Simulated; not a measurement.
In doubt: masses and optical values from hybrid runs of this build are listed as unsure (in some of the runs), which bears on the screening that GW takes from such a start.

Two G0W0 runs on GaN (P6_3mc).

The database entry behind the starting cell has ideal inner coordinates that were not refined, so it need not match the best structure at ambient conditions.

```
Ga N
1.0
     3.19000    0.00000    0.00000
    -1.59500    2.76262    0.00000
     0.00000    0.00000    5.18900
Ga N
2 2
Direct
  0.66667 0.33333 0.00000
  0.33333 0.66667 0.50000
  0.66667 0.33333 0.37500
  0.33333 0.66667 0.87500
```

The cell and positions come from the Crystallography Open Database and are kept as given unless a step says otherwise.

The first (start PBE, 9×9×4 mesh, 103 empty bands, screening to 100 eV, PAW set soft_1 files; 1 × NVIDIA H100 80GB HBM3 (shared by 6 runs) with 3 threads of AMD EPYC 7R13 (Zen 3), shared host) gave, on its mesh: starting gap 1.89 eV, G0W0 gap 3.00 eV, RPA ε∞ (mean) 5.71, 35 s.

The second gave: starting gap 3.84 eV, G0W0 gap 3.77 eV, RPA ε∞ (mean) 4.24, 40 s.

What was changed in the input? Choose among start, files, mesh, bands and cutoff, frequency model or another key.

Changed: start from PBE to PBE0 and mesh from 9×9×4 to 6×6×4. A jump of this size in the start, with ε∞ moving the other way, marks another functional. Other changes could give like numbers; this is the one that was made.

Limits: not at the basis limit; no spin-orbit coupling.

[Paths, hosts, dates, memory and timing lines, banners, echoed tables and standing remarks are left out of the program output.]

[Logs are printed without paths, hosts, clocks, repeated set-up lines and the standing remarks that a program may print on its own settings, such as how far it seeks lower states.]

[Runs of the session that timed out or met a known fault of the program may be left out.]

[Cells called generated may have been cut or substituted from an entry of the Crystallography Open Database or the Materials Project.]

[Hosts, paths, dates, database ids (printed as entryN), source tags and the programs' standing remarks are cut or masked in the printed files.]
